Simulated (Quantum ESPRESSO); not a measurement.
# Angle-resolved view of monolayer T-CdBr2, strain +1 %, part 2 of 4

Aim: the bands that angle-resolved photoemission would see on monolayer T-CdBr2, strain +1 %, and the vacuum level. Spin–orbit coupling is left out of the bands unless a step names it.

Quantum ESPRESSO 7.5; DFT, PBEsol, plane waves, ultrasoft GBRV pseudopotentials, scalar-relativistic.

So far, gap on the k-mesh (eV): step 2 (relaxation) 3.29.

## (3) Self-consistent run

The self-consistent run comes first.

File scf.in:

```
&control
  calculation = 'scf'
  prefix = 'pes'
  outdir = './tmp'
  pseudo_dir = './pp'
  tprnfor = .true.
/
&system
  ibrav = 0
  nat = 3
  ntyp = 2
  ecutwfc = 40.0
  ecutrho = 200.0
  occupations = 'smearing'
  nbnd = 21
  smearing = 'fd'
  degauss = 0.00147
/
&electrons
  conv_thr = 1.8e-08
  mixing_beta = 0.3
  electron_maxstep = 120
  mixing_mode = 'local-TF'
/
ATOMIC_SPECIES
Br 79.9040 br_pbesol_v1.4.uspp.F.UPF
Cd 112.4140 cd_pbesol_v1.uspp.F.UPF
CELL_PARAMETERS angstrom
 3.989499780 0.000000000 0.000000000
 -1.994749890 3.455006550 0.000000000
 0.000000000 0.000000000 18.111666760
ATOMIC_POSITIONS crystal
Br 0.333333330 0.666666670 0.585389310
Cd 0.666666670 0.333333330 0.500000000
Br 0.000000000 0.000000000 0.414610690
K_POINTS automatic
6 6 1 0 0 0
```

Launch:

```sh
> OMP_NUM_THREADS=1 mpirun -n 4 pw.x -nk 4 -in scf.in > scf.out
```

Log:

```text
[banner, memory and clock lines left out]
Program PWSCF v.7.5 starts

          URL

     Message from routine setup:
     using ibrav=0 with symmetry is DISCOURAGED, use correct ibrav instead

     G-vector sticks info

     bravais-lattice index     =            0
     lattice parameter (alat)  =       7.5391  a.u.
     unit-cell volume          =    1684.6991 (a.u.)^3
     number of atoms/cell      =            3
     number of atomic types    =            2
     number of electrons       =        26.00
     number of Kohn-Sham states=           21
     kinetic-energy cutoff     =      40.0000  Ry
     charge density cutoff     =     200.0000  Ry
     scf convergence threshold =      1.8E-08
     mixing beta               =       0.3000
     number of iterations used =            8  local-TF  mixing
     Exchange-correlation= SLA  PW   PSX  PSC
                           (   1   4  10   8   0   0   0)

     celldm(1)=   7.539062  celldm(2)=   0.000000  celldm(3)=   0.000000
     celldm(4)=   0.000000  celldm(5)=   0.000000  celldm(6)=   0.000000

     crystal axes: (cart. coord. in units of alat)
               a(1) = (   1.000000   0.000000   0.000000 )
               a(2) = (  -0.500000   0.866025   0.000000 )
               a(3) = (   0.000000   0.000000   4.539834 )

     reciprocal axes: (cart. coord. in units 2 pi/alat)
               b(1) = (  1.000000  0.577351 -0.000000 )
               b(2) = (  0.000000  1.154701  0.000000 )
               b(3) = (  0.000000 -0.000000  0.220272 )

     PseudoPot. # 1 for Br read from file:
     ./pp/br_pbesol_v1.4.uspp.F.UPF
     Pseudo is Ultrasoft + core correction, Zval =  7.0
     Generated by new atomic code, or converted to UPF format
     Using radial grid of  879 points,  6 beta functions with:
                l(1) =   0
                l(2) =   0
                l(3) =   1
                l(4) =   1
                l(5) =   2
                l(6) =   2
     Q(r) pseudized with  8 coefficients,  rinner =    1.200   1.200   1.200
                                                       1.200   1.200

     PseudoPot. # 2 for Cd read from file:
     ./pp/cd_pbesol_v1.uspp.F.UPF
     Pseudo is Ultrasoft + core correction, Zval = 12.0
     Generated by new atomic code, or converted to UPF format
     Using radial grid of  889 points,  6 beta functions with:
                l(1) =   0
                l(2) =   0
                l(3) =   1
                l(4) =   1
                l(5) =   2
                l(6) =   2
     Q(r) pseudized with  6 coefficients,  rinner =    1.000   1.000   1.000
                                                       1.000   1.000

     atomic species   valence    mass     pseudopotential
     Br                7.00    79.90400     Br( 1.00)
     Cd               12.00   112.41400     Cd( 1.00)

     12 Sym. Ops., with inversion, found ( 6 have fractional translation)

   Cartesian axes

     site n.     atom                  positions (alat units)
         1        Br     tau(   1) = (  -0.0000000   0.5773500   2.6575703  )
         2        Cd     tau(   2) = (   0.5000000   0.2886750   2.2699170  )
         3        Br     tau(   3) = (   0.0000000   0.0000000   1.8822637  )

     number of k points=     7  Fermi-Dirac smearing, width (Ry)=  0.0015
                       cart. coord. in units 2pi/alat
        k(    1) = (   0.0000000   0.0000000   0.0000000), wk =   0.0555556
        k(    2) = (   0.0000000   0.1924502   0.0000000), wk =   0.3333333
        k(    3) = (   0.0000000   0.3849004   0.0000000), wk =   0.3333333
        k(    4) = (   0.0000000  -0.5773505   0.0000000), wk =   0.1666667
        k(    5) = (   0.1666667   0.2886753   0.0000000), wk =   0.3333333
        k(    6) = (   0.1666667   0.4811254   0.0000000), wk =   0.6666667
        k(    7) = (   0.3333333   0.5773505   0.0000000), wk =   0.1111111

     Dense  grid:    80291 G-vectors     FFT dimensions: (  36,  36, 160)

     Smooth grid:    57617 G-vectors     FFT dimensions: (  36,  36, 144)

     Initial potential from superposition of free atoms

     starting charge      25.4999, renormalised to      26.0000

     negative rho (up, down):  2.141E-02 0.000E+00
     Starting wfcs are   17 randomized atomic wfcs +    4 random wfcs

     per-process dynamical memory:    58.9 Mb

     Self-consistent Calculation

     iteration #  1     ecut=    40.00 Ry     beta= 0.30
     Davidson diagonalization with overlap
     ethr =  1.00E-02,  avg # of iterations =  9.0

     Threshold (ethr) on eigenvalues was too large:
     Diagonalizing with lowered threshold

     Davidson diagonalization with overlap
     ethr =  9.49E-05,  avg # of iterations = 13.1

     negative rho (up, down):  2.093E-02 0.000E+00

     total energy              =    -195.69988335 Ry
     estimated scf accuracy    <       0.02832507 Ry

     iteration #  2     ecut=    40.00 Ry     beta= 0.30
     Davidson diagonalization with overlap
     ethr =  1.09E-04,  avg # of iterations =  1.3

     negative rho (up, down):  2.015E-02 0.000E+00

     total energy              =    -195.69145873 Ry
     estimated scf accuracy    <       0.01839883 Ry

     iteration #  3     ecut=    40.00 Ry     beta= 0.30
     Davidson diagonalization with overlap
     ethr =  7.08E-05,  avg # of iterations =  2.0

     negative rho (up, down):  2.092E-02 0.000E+00

     total energy              =    -195.69434455 Ry
     estimated scf accuracy    <       0.00046272 Ry

     iteration #  4     ecut=    40.00 Ry     beta= 0.30
     Davidson diagonalization with overlap
     ethr =  1.78E-06,  avg # of iterations = 11.4

     negative rho (up, down):  2.104E-02 0.000E+00

     total energy              =    -195.69469153 Ry
     estimated scf accuracy    <       0.00012977 Ry

     iteration #  5     ecut=    40.00 Ry     beta= 0.30
     Davidson diagonalization with overlap
     ethr =  4.99E-07,  avg # of iterations =  5.7

     negative rho (up, down):  2.105E-02 0.000E+00

     total energy              =    -195.69469712 Ry
     estimated scf accuracy    <       0.00008978 Ry

     iteration #  6     ecut=    40.00 Ry     beta= 0.30
     Davidson diagonalization with overlap
     ethr =  3.45E-07,  avg # of iterations =  2.0

     negative rho (up, down):  2.112E-02 0.000E+00

     total energy              =    -195.69470422 Ry
     estimated scf accuracy    <       0.00001406 Ry

     iteration #  7     ecut=    40.00 Ry     beta= 0.30
     Davidson diagonalization with overlap
     ethr =  5.41E-08,  avg # of iterations =  7.3

     negative rho (up, down):  2.116E-02 0.000E+00

     total energy              =    -195.69471525 Ry
     estimated scf accuracy    <       0.00000414 Ry

     iteration #  8     ecut=    40.00 Ry     beta= 0.30
     Davidson diagonalization with overlap
     ethr =  1.59E-08,  avg # of iterations =  4.3

     negative rho (up, down):  2.125E-02 0.000E+00

     total energy              =    -195.69471707 Ry
     estimated scf accuracy    <       0.00000150 Ry

     iteration #  9     ecut=    40.00 Ry     beta= 0.30
     Davidson diagonalization with overlap
     ethr =  5.76E-09,  avg # of iterations =  2.0

     negative rho (up, down):  2.124E-02 0.000E+00

     total energy              =    -195.69471705 Ry
     estimated scf accuracy    <       0.00000051 Ry

     iteration # 10     ecut=    40.00 Ry     beta= 0.30
     Davidson diagonalization with overlap
     ethr =  1.97E-09,  avg # of iterations =  6.1

     negative rho (up, down):  2.125E-02 0.000E+00

     total energy              =    -195.69471723 Ry
     estimated scf accuracy    <       0.00000008 Ry

     iteration # 11     ecut=    40.00 Ry     beta= 0.30
     Davidson diagonalization with overlap
     ethr =  3.05E-10,  avg # of iterations =  6.1

     negative rho (up, down):  2.129E-02 0.000E+00

     total energy              =    -195.69471730 Ry
     estimated scf accuracy    <       0.00000004 Ry

     iteration # 12     ecut=    40.00 Ry     beta= 0.30
     Davidson diagonalization with overlap
     ethr =  1.51E-10,  avg # of iterations =  2.0

     negative rho (up, down):  2.129E-02 0.000E+00

     total energy              =    -195.69471728 Ry
     estimated scf accuracy    <       0.00000002 Ry

     iteration # 13     ecut=    40.00 Ry     beta= 0.30
     Davidson diagonalization with overlap
     ethr =  7.13E-11,  avg # of iterations =  6.6

     negative rho (up, down):  2.130E-02 0.000E+00

     End of self-consistent calculation

          k = 0.0000 0.0000 0.0000 (  7239 PWs)   bands (ev):

   -17.2766 -16.8071 -10.4235 -10.4235 -10.2694 -10.1013 -10.1013  -6.6298
    -4.2996  -4.0205  -4.0205  -3.5605  -3.5605  -0.2684   1.6578   3.1627
     3.3684   4.2699   4.5039   4.5039   5.3453

          k = 0.0000 0.1925 0.0000 (  7237 PWs)   bands (ev):

   -17.1714 -16.7863 -10.3881 -10.3665 -10.2186 -10.1204 -10.0985  -6.6827
    -4.7758  -4.2830  -4.2296  -4.1294  -3.5858   0.4128   2.4832   3.2872
     3.6411   3.8511   4.8231   4.8908   5.4888

          k = 0.0000 0.3849 0.0000 (  7207 PWs)   bands (ev):

   -16.9403 -16.7515 -10.3520 -10.2847 -10.1385 -10.0817 -10.0493  -6.9371
    -5.8677  -4.8699  -4.7551  -3.9319  -3.6466   0.5391   2.5311   4.2451
     4.3756   4.9461   5.2037   5.2054   5.4988

          k = 0.0000-0.5774 0.0000 (  7198 PWs)   bands (ev):

   -16.7791 -16.7714 -10.3517 -10.2961 -10.1241 -10.0017  -9.9676  -7.1290
    -6.3764  -4.9755  -4.9681  -3.8385  -3.6775   0.2280   2.4979   4.5131
     4.5964   5.1534   5.9962   6.0243   6.2619

          k = 0.1667 0.2887 0.0000 (  7215 PWs)   bands (ev):

   -17.0031 -16.7574 -10.3510 -10.2691 -10.1615 -10.1321 -10.0703  -6.8351
    -5.3740  -5.1672  -4.4060  -3.9933  -3.8405   0.8316   3.2363   3.4429
     4.2021   4.3060   5.0857   5.2362   5.5560

          k = 0.1667 0.4811 0.0000 (  7172 PWs)   bands (ev):

   -16.8112 -16.7404 -10.3151 -10.2360 -10.1229 -10.0616 -10.0173  -7.0514
    -6.0803  -5.3776  -4.9571  -4.0293  -3.7953   0.6851   3.2363   4.2222
     4.9408   5.0184   5.5161   5.9280   6.1943

          k = 0.3333 0.5774 0.0000 (  7176 PWs)   bands (ev):

   -16.7400 -16.7400 -10.2137 -10.2137 -10.0946 -10.0945 -10.0648  -7.0442
    -5.7930  -5.7930  -5.4605  -3.9722  -3.9722   0.8976   3.9456   3.9456
     5.4835   5.7301   6.1464   6.1464   6.3936

     the Fermi energy is    -2.4328 ev

!    total energy              =    -195.69471729 Ry
     estimated scf accuracy    <          3.0E-09 Ry
     smearing contrib. (-TS)   =       0.00000000 Ry
     internal energy E=F+TS    =    -195.69471729 Ry

     The total energy is F=E-TS. E is the sum of the following terms:
     one-electron contribution =    -603.24255488 Ry
     hartree contribution      =     311.51958796 Ry
     xc contribution           =     -78.41174211 Ry
     ewald contribution        =     174.43999174 Ry

     convergence has been achieved in  13 iterations

     negative rho (up, down):  2.130E-02 0.000E+00

     Forces acting on atoms (cartesian axes, Ry/au):

     atom    1 type  1   force =    -0.00000000   -0.00000000    0.00068189
     atom    2 type  2   force =     0.00000000    0.00000000    0.00000000
     atom    3 type  1   force =    -0.00000000   -0.00000000   -0.00068189

     Total force =     0.000964     Total SCF correction =     0.000086

     XML data file, charge density, pseudopotentials, collected wavefunctions

                                        0.00s GPU  (     187 calls)
```

Run time: 24 s. Hardware: 4 MPI ranks of Arm Neoverse V1, shared host.

Numbers from this step:

* free energy: -2662.5623 eV

## (4) Planar potential and vacuum level

pp.x writes the bare plus Hartree potential and average.x takes its planar mean, whose flat part in the vacuum is the vacuum level.

File pp.in:

```
&inputpp
  prefix = 'pes'
  outdir = './tmp'
  filplot = 'v.dat'
  plot_num = 11
/
```

File average.in:

```
1
v.dat
1.0
400
3
3.779
```

Launch:

```sh
> OMP_NUM_THREADS=1 pp.x -in pp.in > pp.out
> OMP_NUM_THREADS=1 average.x < average.in > average.out
```

Log:

```text
[banner, memory and clock lines left out]
Program POST-PROC v.7.5 starts

          URL

     ./tmp/pes.save/

     IMPORTANT: XC functional enforced from input :
     Exchange-correlation= PBESOL
                           (   1   4  10   8   0   0   0)
     Any further DFT definition will be discarded
     Please, verify this is what you really want

     G-vector sticks info

     negative rho (up, down):  2.130E-02 0.000E+00

     Calling punch_plot, plot_num =  11
     Writing data to file  v.dat
     Message from routine chdens:
     namelist plot not found or invalid, exiting
```

It took 2.2 s on 1 MPI rank.

Numbers from this step:

```
ionisation potential, upper face                                    : 7.209 eV
upper vacuum level less the lowest empty level (Kohn–Sham affinity) : 3.917 eV
ionisation potential, lower face                                    : 7.209 eV
```

From the valence-band maximum. Planar mean, electrostatic potential against z:

z (Å), planar mean, electrostatic potential (eV) and a bar from the least value:
```
      0.0       7.21 ##########################
      0.5       7.21 ##########################
      1.0       7.21 ##########################
      1.5       7.21 ##########################
      2.0       7.21 ##########################
      2.5       7.21 ##########################
      3.0       7.21 ##########################
      3.5       7.21 ##########################
      4.0       7.21 ##########################
      4.5       7.21 ##########################
      5.0       7.19 ##########################
      5.5       7.14 ##########################
      6.0       6.88 ##########################
      6.5       5.55 #######################
      7.0       1.96 ##############
      7.5       8.78 ##############################
      8.0      -0.15 ##########
      8.5      -2.02 #####
      9.0      -4.39 
      9.5      -2.67 ####
     10.0      -1.21 #######
     10.5       8.02 ############################
     11.0       3.27 #################
     11.5       4.84 #####################
     12.0       6.73 #########################
     12.5       7.11 ##########################
     13.0       7.19 ##########################
     13.5       7.20 ##########################
     14.0       7.21 ##########################
     14.5       7.21 ##########################
     15.0       7.21 ##########################
     15.5       7.21 ##########################
     16.0       7.21 ##########################
     16.5       7.21 ##########################
     17.0       7.21 ##########################
     17.5       7.21 ##########################
     18.0       7.21 ##########################
```

[end of part 2 of 4]

[Logs are printed without paths, hosts, clocks, repeated set-up lines and the standing remarks that a program may print on its own settings, such as how far it seeks lower states.]

[Hosts, paths, dates, database ids (printed as entryN), source tags and the programs' standing remarks are cut or masked in the printed files.]

[Maps of the electrostatic potential energy from the unnamed code leave out the sawtooth potential of an applied field or a dipole correction, so their vacuum need not be flat; work functions include it.]
